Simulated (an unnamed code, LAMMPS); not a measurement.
**Glassy 84SiO2-16BaO (mol %) (71 atoms): where an added charge goes**

Aim: add and remove one electron in glassy 84SiO2-16BaO (mol %) (71 atoms), with atoms held and relaxed, and read trapping energy and localisation.

Calculated with the unnamed code; Kohn-Sham DFT, PBE, PAW (set soft_1), plane waves.

### 1. Set-up

The cell holds 71 atoms: 21 Si, 4 Ba and 46 O. Its edges and angles: a = 9.980 Å, b = 9.980 Å, c = 9.980 Å, α = 90.0°, β = 90.0°, γ = 90.0°. 71 atoms (21 Si, 4 Ba, 46 O) placed at random at 2.83 g/cm³, melted at 4000 K for 10 ps at fixed volume with the Morse and Coulomb pair potential with partial charges (Pedone, Malavasi, Menziani, Cormack and Segre, J. Phys. Chem. B 110, 11780 (2006)). Quenched from 4000 K to 300 K at 200 K/ps and fixed volume, held 10 ps at zero pressure, then minimised at fixed cell.

What the set-up can't give: The quench rate of 200 K/ps far exceeds what a furnace or splat quench reaches, so expect more defects and frozen-in strain than in a real sample. The starting topology of bonds comes from the classical model, and needn't be the one that DFT or experiment would give. Only the Γ point is sampled, in a cell whose shortest periodic width is 10 Å. No spin–orbit coupling is included, so levels derived from the heavy atoms are approximate.

### 2. Single point at the start

A single point comes first, to see the forces before anything moves.

The input, input.yaml:

```yaml
crystal:
  lattice:
    - [9.98014, 0.0, 0.0]
    - [0.0, 9.98014, 0.0]
    - [0.0, 0.0, 9.98014]
  atoms:
    - { symbol: Si, position: [0.76808, 0.94446, 0.57117] }
    - { symbol: Si, position: [0.09442, 0.58974, 0.72346] }
    - { symbol: Si, position: [0.32904, 0.82882, 0.48212] }
    - { symbol: Si, position: [0.5966, 0.20099, 0.55639] }
    - { symbol: Si, position: [0.86522, 0.03595, 0.30422] }
    - { symbol: Si, position: [0.88903, 0.68418, 0.93162] }
    - { symbol: Si, position: [0.38367, 0.09126, 0.35058] }
    - { symbol: Si, position: [0.53229, 0.83193, 0.72195] }
    - { symbol: Si, position: [0.741, 0.89268, 0.08042] }
    - { symbol: Si, position: [0.3988, 0.27298, 0.79978] }
    - { symbol: Si, position: [0.07602, 0.2673, 0.74442] }
    - { symbol: Si, position: [0.02748, 0.7975, 0.50969] }
    - { symbol: Si, position: [0.48198, 0.01967, 0.9688] }
    - { symbol: Si, position: [0.31815, 0.76925, 0.08057] }
    - { symbol: Si, position: [0.38526, 0.58679, 0.82765] }
    - { symbol: Si, position: [0.44119, 0.54198, 0.45299] }
    - { symbol: Si, position: [0.04426, 0.70037, 0.21269] }
    - { symbol: Si, position: [0.58312, 0.65446, 0.19945] }
    - { symbol: Si, position: [0.10164, 0.17767, 0.45037] }
    - { symbol: Si, position: [0.72462, 0.32217, 0.31631] }
    - { symbol: Si, position: [0.01112, 0.40861, 0.25906] }
    - { symbol: Ba, position: [0.7573, 0.33279, 0.97711] }
    - { symbol: Ba, position: [0.76272, 0.55594, 0.5939] }
    - { symbol: Ba, position: [0.36102, 0.39117, 0.13374] }
    - { symbol: Ba, position: [0.1183, 0.07773, 0.05557] }
    - { symbol: O, position: [0.17211, 0.78244, 0.15233] }
    - { symbol: O, position: [0.3753, 0.92771, 0.36708] }
    - { symbol: O, position: [0.06451, 0.3145, 0.37553] }
    - { symbol: O, position: [0.49481, 0.70028, 0.80347] }
    - { symbol: O, position: [0.8632, 0.96964, 0.15788] }
    - { symbol: O, position: [0.68448, 0.7792, 0.17831] }
    - { symbol: O, position: [0.81295, 0.56984, 0.86138] }
    - { symbol: O, position: [0.94383, 0.67686, 0.08777] }
    - { symbol: O, position: [0.77287, 0.95702, 0.40815] }
    - { symbol: O, position: [0.25221, 0.13806, 0.43652] }
    - { symbol: O, position: [0.70899, 0.08956, 0.60998] }
    - { symbol: O, position: [0.08458, 0.55167, 0.25555] }
    - { symbol: O, position: [0.25311, 0.60058, 0.73103] }
    - { symbol: O, position: [0.05366, 0.1976, 0.60036] }
    - { symbol: O, position: [0.41842, 0.85806, 0.61209] }
    - { symbol: O, position: [0.80136, 0.82333, 0.94677] }
    - { symbol: O, position: [0.61843, 0.99575, 0.05336] }
    - { symbol: O, position: [0.49964, 0.53022, 0.59636] }
    - { symbol: O, position: [0.37284, 0.41803, 0.39663] }
    - { symbol: O, position: [0.61305, 0.31564, 0.21481] }
    - { symbol: O, position: [0.03476, 0.33625, 0.12337] }
    - { symbol: O, position: [0.68376, 0.31538, 0.47693] }
    - { symbol: O, position: [0.50128, 0.24154, 0.67939] }
    - { symbol: O, position: [0.34685, 0.67509, 0.44646] }
    - { symbol: O, position: [0.80791, 0.18264, 0.29266] }
    - { symbol: O, position: [0.99281, 0.7694, 0.35115] }
    - { symbol: O, position: [0.84781, 0.43123, 0.29254] }
    - { symbol: O, position: [0.43377, 0.71917, 0.17501] }
    - { symbol: O, position: [0.98389, 0.20355, 0.85057] }
    - { symbol: O, position: [0.05776, 0.4317, 0.73248] }
    - { symbol: O, position: [0.4397, 0.16954, 0.92344] }
    - { symbol: O, position: [0.36225, 0.91185, 0.01229] }
    - { symbol: O, position: [0.41059, 0.4277, 0.8512] }
    - { symbol: O, position: [0.02935, 0.65218, 0.58683] }
    - { symbol: O, position: [0.01253, 0.06235, 0.36682] }
    - { symbol: O, position: [0.31246, 0.64709, 0.9715] }
    - { symbol: O, position: [0.52826, 0.95312, 0.82494] }
    - { symbol: O, position: [0.35662, 0.12705, 0.20177] }
    - { symbol: O, position: [0.51274, 0.13155, 0.43896] }
    - { symbol: O, position: [0.91769, 0.88555, 0.58824] }
    - { symbol: O, position: [0.02777, 0.68371, 0.84041] }
    - { symbol: O, position: [0.67104, 0.83349, 0.63654] }
    - { symbol: O, position: [0.1738, 0.85283, 0.51686] }
    - { symbol: O, position: [0.57355, 0.58924, 0.34871] }
    - { symbol: O, position: [0.6044, 0.55824, 0.08109] }
    - { symbol: O, position: [0.23996, 0.24816, 0.77655] }
kpoints:
  mp_grid: { grid: [1, 1, 1] }
hamiltonian:
  xc: pbe
  pseudopotentials: { kind: paw, paw: { folder: soft_1 } }
scf:
  occupations: { method: fixed }
output:
  forces: true
```

Run with:

```sh
$ dft run input.yaml --threads 4 --pin off --max-ram 8192MiB --backend cpu --events-out ev --progress --plain --runs-dir out
```

Numbers of over 12 decimals in the logs are rounded to 6 here.

The program printed:

```text
[...]
Pseudopotentials: kind: paw
Pseudopotential: Si, paw, valence charge 4, recommended cutoff 420 eV (normal), soft_1/Si.paw
Pseudopotential: Ba, paw, valence charge 10, recommended cutoff 420 eV (normal), soft_1/Ba.paw
Pseudopotential: O, paw, valence charge 6, recommended cutoff 420 eV (normal), soft_1/O.paw
[...]
Crystal: 71 atoms, lattice volume = 994.054 Å³
Basis set: ecut = 420 eV, 19549 PW (Γ), exchange–correlation on 144×144×144 points (8 copies of the dense FFT grid, shifted against one another)
Bands: 271, of which v1, the nominal top of the filled ones, is band 200 counted from 1 (199 counted from 0)
Symmetry: 1 space group operations
Space group: P1 (ITA 1), of the structure as read, at distance tolerance 1.0e-4 Å
k-points: 1
[...]
Initial density: superposition of atomic densities (chi_scale 0.1, normalization cell, long waves kept (reshape's long-wave potential 0.83 eV rms))
Initial wavefunctions: pseudopotential atomic-orbital guess
[...]
SCF iter   1: F=—  HF=-63370.648304 eV  |F-HF|=—  |Δ(HF+E_count)|=         —  Δρ=1.06e-1  dr2=1.32e2  ethr=3.10e-3  ⟨swp⟩=7.0  Hψ=895  notcnv=0  defer=69
preconditioner: auto → Resta (q_TF=auto, 2.344 Å⁻¹)  ε∞=3.2  [insulator: Δε(μ)=2.053 eV  Ē_g=15.878 eV  n_scr=202 (ndim 8)  ℏωp=23.3 eV  f_vac=0.040  ε∞_Penn≈3.2]
SCF iter   2: F=—  HF=-63335.120288 eV  |F-HF|=—  |Δ(HF+E_count)|=    3.55e1  Δρ=4.13e-2  dr2=2.12e1  ethr=3.10e-3  ⟨swp⟩=4.0  Hψ=629  notcnv=0  defer=69
SCF iter   3: F=—  HF=-63330.109860 eV  |F-HF|=—  |Δ(HF+E_count)|=    5.01e0  Δρ=1.78e-2  dr2=5.57e0  ethr=3.10e-3  ⟨swp⟩=3.0  Hψ=433  notcnv=0  defer=57
automatic band count: iteration 3 solves 259 bands in place of 271: the levels show a gap, and the empty bands left out lie too high to hold charge; the band table lists the bands solved (type scf.n_extra_bands for more)
SCF iter   4: F=—  HF=-63328.800190 eV  |F-HF|=—  |Δ(HF+E_count)|=    1.31e0  Δρ=8.25e-3  dr2=5.58e-1  ethr=1.39e-3  ⟨swp⟩=5.0  Hψ=656  notcnv=0  defer=57
SCF iter   5: F=—  HF=-63328.742513 eV  |F-HF|=—  |Δ(HF+E_count)|=   5.77e-2  Δρ=2.87e-3  dr2=8.54e-2  ethr=1.40e-4  ⟨swp⟩=3.0  Hψ=428  notcnv=0  defer=57
[...]
SCF iter  12: F=—  HF=-63328.772049 eV  |F-HF|=—  |Δ(HF+E_count)|=   1.20e-7  Δρ=3.65e-6  dr2=1.11e-7  ethr=1.43e-10  ⟨swp⟩=2.0  Hψ=403  notcnv=0  defer=57
SCF iter  13: F=-63328.772049 eV  HF=-63328.772049 eV  |F-HF|=2.00e-9  |Δ(HF+E_count)|=   2.13e-9  Δρ=1.30e-6  dr2=1.37e-8  ethr=2.50e-11  ⟨swp⟩=5.0  Hψ=825  notcnv=0
SCF 1 converged in 13 iterations: F = -63328.772049 eV  dr2 = 1.37e-8
[...]
SCF converged after 13 iterations
Free energy (F): -63328.772049 eV
Harris-Foulkes:  -63328.772049 eV  (|F-HF|=2.00e-9)
Internal energy: -63328.772049 eV  (E = F + TS)
E sigma→0 (E₀):  -63328.772049 eV
Fermi energy:    5.382677 eV
--- Per-component energies (eV) ---
[...]
Σ components = -63328.772049   (vs F -63328.772049, Δ=0.00e0)
--- Forces (eV/Å), atoms counted from 1 ---
  atom   1  Si    -0.23544002     0.85421349    -1.88325773
  atom   2  Si    -0.16704479     0.13085778     1.06892986
  atom   3  Si     0.83854906    -1.13898741     0.13293883
  atom   4  Si     0.33142627    -1.13425769    -1.66904047
[...]
atom  71  O      0.51105015    -0.47756697     0.28511977
  max |Σ_I F_I| component: 1.67e-5 eV/Å
```

The job ended after 11 s (4 threads of Intel Xeon Platinum 8375C at 2.90GHz (Ice Lake), shared host; peak memory 1.3 GiB; 32 s of CPU time).

The column dr2 measures how far the density is from self-consistency, as an energy; F and HF (Harris–Foulkes) agree once it is small.

The r.m.s. force at the start is 1.1 eV/Å.

### 3. Relaxation

With the cell held, the atoms are moved downhill towards a nearby minimum.

The input, input.yaml:

```yaml
crystal:
  lattice:
    - [9.98014, 0.0, 0.0]
    - [0.0, 9.98014, 0.0]
    - [0.0, 0.0, 9.98014]
  atoms:
    [... the 71 atom lines of step 2 ...]
kpoints:
  mp_grid: { grid: [1, 1, 1] }
hamiltonian:
  xc: pbe
  pseudopotentials: { kind: paw, paw: { folder: soft_1 } }
scf:
  occupations: { method: fixed }
output:
  forces: true
relax:
  f_tol: 0.05
  max_steps: 120
```

The program printed:

```text
[...]
Crystal: 71 atoms, lattice volume = 994.054 Å³
Basis set: ecut = 420 eV, 19549 PW (Γ), exchange–correlation on 144×144×144 points (8 copies of the dense FFT grid, shifted against one another)
Bands: 271, of which v1, the nominal top of the filled ones, is band 200 counted from 1 (199 counted from 0)
Symmetry: 1 space group operations
[...]
k-points: 1
[...]
SCF iter   1: F=—  HF=-63370.648304 eV  |F-HF|=—  |Δ(HF+E_count)|=         —  Δρ=1.06e-1  dr2=1.32e2  ethr=3.10e-3  ⟨swp⟩=7.0  Hψ=895  notcnv=0  defer=69
[...]
SCF iter   5: F=—  HF=-63328.742503 eV  |F-HF|=—  |Δ(HF+E_count)|=   5.77e-2  Δρ=2.87e-3  dr2=8.54e-2  ethr=1.40e-4  ⟨swp⟩=3.0  Hψ=428  notcnv=0  defer=57
[...]
SCF iter   9: F=—  HF=-63328.772050 eV  |F-HF|=—  |Δ(HF+E_count)|=   1.32e-4  Δρ=7.80e-5  dr2=4.87e-5  ethr=3.13e-8  ⟨swp⟩=2.0  Hψ=395  notcnv=0  defer=57
SCF iter  10: F=-63328.772048 eV  HF=-63328.772047 eV  |F-HF|=8.29e-7  |Δ(HF+E_count)|=   3.61e-6  Δρ=1.63e-5  dr2=3.05e-6  ethr=1.22e-8  ⟨swp⟩=4.0  Hψ=793  notcnv=0
SCF 1 converged in 10 iterations: F = -63328.772048 eV  dr2 = 3.05e-6
[...]
relax step   1: F+E_penalty+E_count = -63328.77204766 eV  Δ(F+E_penalty+E_count) = +0.000e0 eV  max|allowed force component| = 2.893e0 eV/Å  Δτ_max = 0.0000 Å  (10 SCF iters, dr2 threshold 6.25e-5 eV, accepted)
[... from here on, the SCF cycles and remarks between the steps are left out ...]
relax step   2: F+E_penalty+E_count = -63330.98585287 eV  Δ(F+E_penalty+E_count) = -2.214e0 eV  max|allowed force component| = 1.868e0 eV/Å  Δτ_max = 0.1950 Å  (6 SCF iters, dr2 threshold 1.00e-4 eV, accepted)
relax step   3: F+E_penalty+E_count = -63332.32542430 eV  Δ(F+E_penalty+E_count) = -1.340e0 eV  max|allowed force component| = 1.032e0 eV/Å  Δτ_max = 0.1948 Å  (6 SCF iters, dr2 threshold 1.00e-4 eV, accepted)
relax step   4: F+E_penalty+E_count = -63332.95316106 eV  Δ(F+E_penalty+E_count) = -6.277e-1 eV  max|allowed force component| = 5.739e-1 eV/Å  Δτ_max = 0.2000 Å  (6 SCF iters, dr2 threshold 1.00e-4 eV, accepted)
relax step   5: F+E_penalty+E_count = -63333.13857103 eV  Δ(F+E_penalty+E_count) = -1.854e-1 eV  max|allowed force component| = 4.827e-1 eV/Å  Δτ_max = 0.2000 Å  (6 SCF iters, dr2 threshold 1.00e-4 eV, accepted)
relax step   6: F+E_penalty+E_count = -63333.17586491 eV  Δ(F+E_penalty+E_count) = -3.729e-2 eV  max|allowed force component| = 5.129e-1 eV/Å  Δτ_max = 0.2000 Å  (6 SCF iters, dr2 threshold 7.21e-5 eV, accepted)
relax step   7: F+E_penalty+E_count = -63333.23436694 eV  Δ(F+E_penalty+E_count) = -5.850e-2 eV  max|allowed force component| = 2.437e-1 eV/Å  Δτ_max = 0.1131 Å  (5 SCF iters, dr2 threshold 1.00e-4 eV, accepted)
relax step   8: F+E_penalty+E_count = -63333.27829576 eV  Δ(F+E_penalty+E_count) = -4.393e-2 eV  max|allowed force component| = 3.912e-1 eV/Å  Δτ_max = 0.2000 Å  (7 SCF iters, dr2 threshold 1.34e-5 eV, accepted)
relax step   9: F+E_penalty+E_count = -63333.31214087 eV  Δ(F+E_penalty+E_count) = -3.385e-2 eV  max|allowed force component| = 2.850e-1 eV/Å  Δτ_max = 0.0284 Å  (5 SCF iters, dr2 threshold 3.46e-5 eV, accepted)
relax step  10: F+E_penalty+E_count = -63333.42087023 eV  Δ(F+E_penalty+E_count) = -1.087e-1 eV  max|allowed force component| = 2.772e-1 eV/Å  Δτ_max = 0.2000 Å  (6 SCF iters, dr2 threshold 4.31e-5 eV, accepted)
relax step  11: F+E_penalty+E_count = -63333.44629487 eV  Δ(F+E_penalty+E_count) = -2.542e-2 eV  max|allowed force component| = 1.718e-1 eV/Å  Δτ_max = 0.0455 Å  (5 SCF iters, dr2 threshold 4.08e-5 eV, accepted)
relax step  12: F+E_penalty+E_count = -63333.39149764 eV  Δ(F+E_penalty+E_count) = +5.480e-2 eV  max|allowed force component| = 3.121e-1 eV/Å  Δτ_max = 0.1753 Å  (7 SCF iters, dr2 threshold 1.13e-5 eV, rejected (line search))
relax step  13: F+E_penalty+E_count = -63333.46225981 eV  Δ(F+E_penalty+E_count) = -1.596e-2 eV  max|allowed force component| = 1.089e-1 eV/Å  Δτ_max = 0.0615 Å  (9 SCF iters, accepted)
relax step  14: F+E_penalty+E_count = -63333.46385137 eV  Δ(F+E_penalty+E_count) = -1.592e-3 eV  max|allowed force component| = 8.614e-2 eV/Å  Δτ_max = 0.1000 Å  (7 SCF iters, dr2 threshold 4.56e-6 eV, accepted)
relax step  15: F+E_penalty+E_count = -63333.45709742 eV  Δ(F+E_penalty+E_count) = +6.754e-3 eV  max|allowed force component| = 1.315e-1 eV/Å  Δτ_max = 0.0649 Å  (7 SCF iters, dr2 threshold 2.98e-6 eV, rejected (line search))
relax step  16: F+E_penalty+E_count = -63333.47178090 eV  Δ(F+E_penalty+E_count) = -7.930e-3 eV  max|allowed force component| = 4.120e-2 eV/Å  Δτ_max = 0.0324 Å  (9 SCF iters, accepted)
SCF converged after 9 iterations
Free energy (F): -63333.471781 eV
[...]
Internal energy: -63333.471781 eV  (E = F + TS)
E sigma→0 (E₀):  -63333.471781 eV
Fermi energy:    4.770302 eV
[...]
Σ components = -63333.471781   (vs F -63333.471781, Δ=0.00e0)
--- Forces (eV/Å), atoms counted from 1 ---
  atom   1  Si     0.00240755     0.01309466    -0.00624717
  atom   2  Si     0.00684921    -0.00139831     0.00795552
  atom   3  Si     0.00684489    -0.01585164    -0.00255230
  atom   4  Si     0.00682491    -0.00495722    -0.02092006
[...]
atom  71  O     -0.00347053    -0.00304632     0.00578648
  max |Σ_I F_I| component: 4.51e-5 eV/Å
--- Relaxed structure (16 steps of the walk, 14 accepted, 0 SCFs on fresh bases) ---
  F+E_penalty+E_count = -63333.47178090 eV   max|allowed force component| = 4.120e-2 eV/Å
  atoms:
    - { symbol: Si, position: [0.762580, 0.937888, 0.552661] }
    - { symbol: Si, position: [0.086407, 0.588377, 0.720940] }
    - { symbol: Si, position: [0.313528, 0.830039, 0.479015] }
    - { symbol: Si, position: [0.592078, 0.189424, 0.547300] }
[...]
- { symbol: O, position: [0.239668, 0.253446, 0.765706] }
```

It took 80 s on 4 threads; peak memory 1.3 GiB.

The relaxation converged after 16 steps, 4.70 eV below its start, with a largest force component of 0.041 eV/Å.

(Continued in part 2 of 5.)

[Logs are printed without paths, hosts, clocks, repeated set-up lines and the standing remarks that a program may print on its own settings, such as how far it seeks lower states.]

[Hosts, paths, dates, database ids (printed as entryN), source tags and the programs' standing remarks are cut or masked in the printed files.]
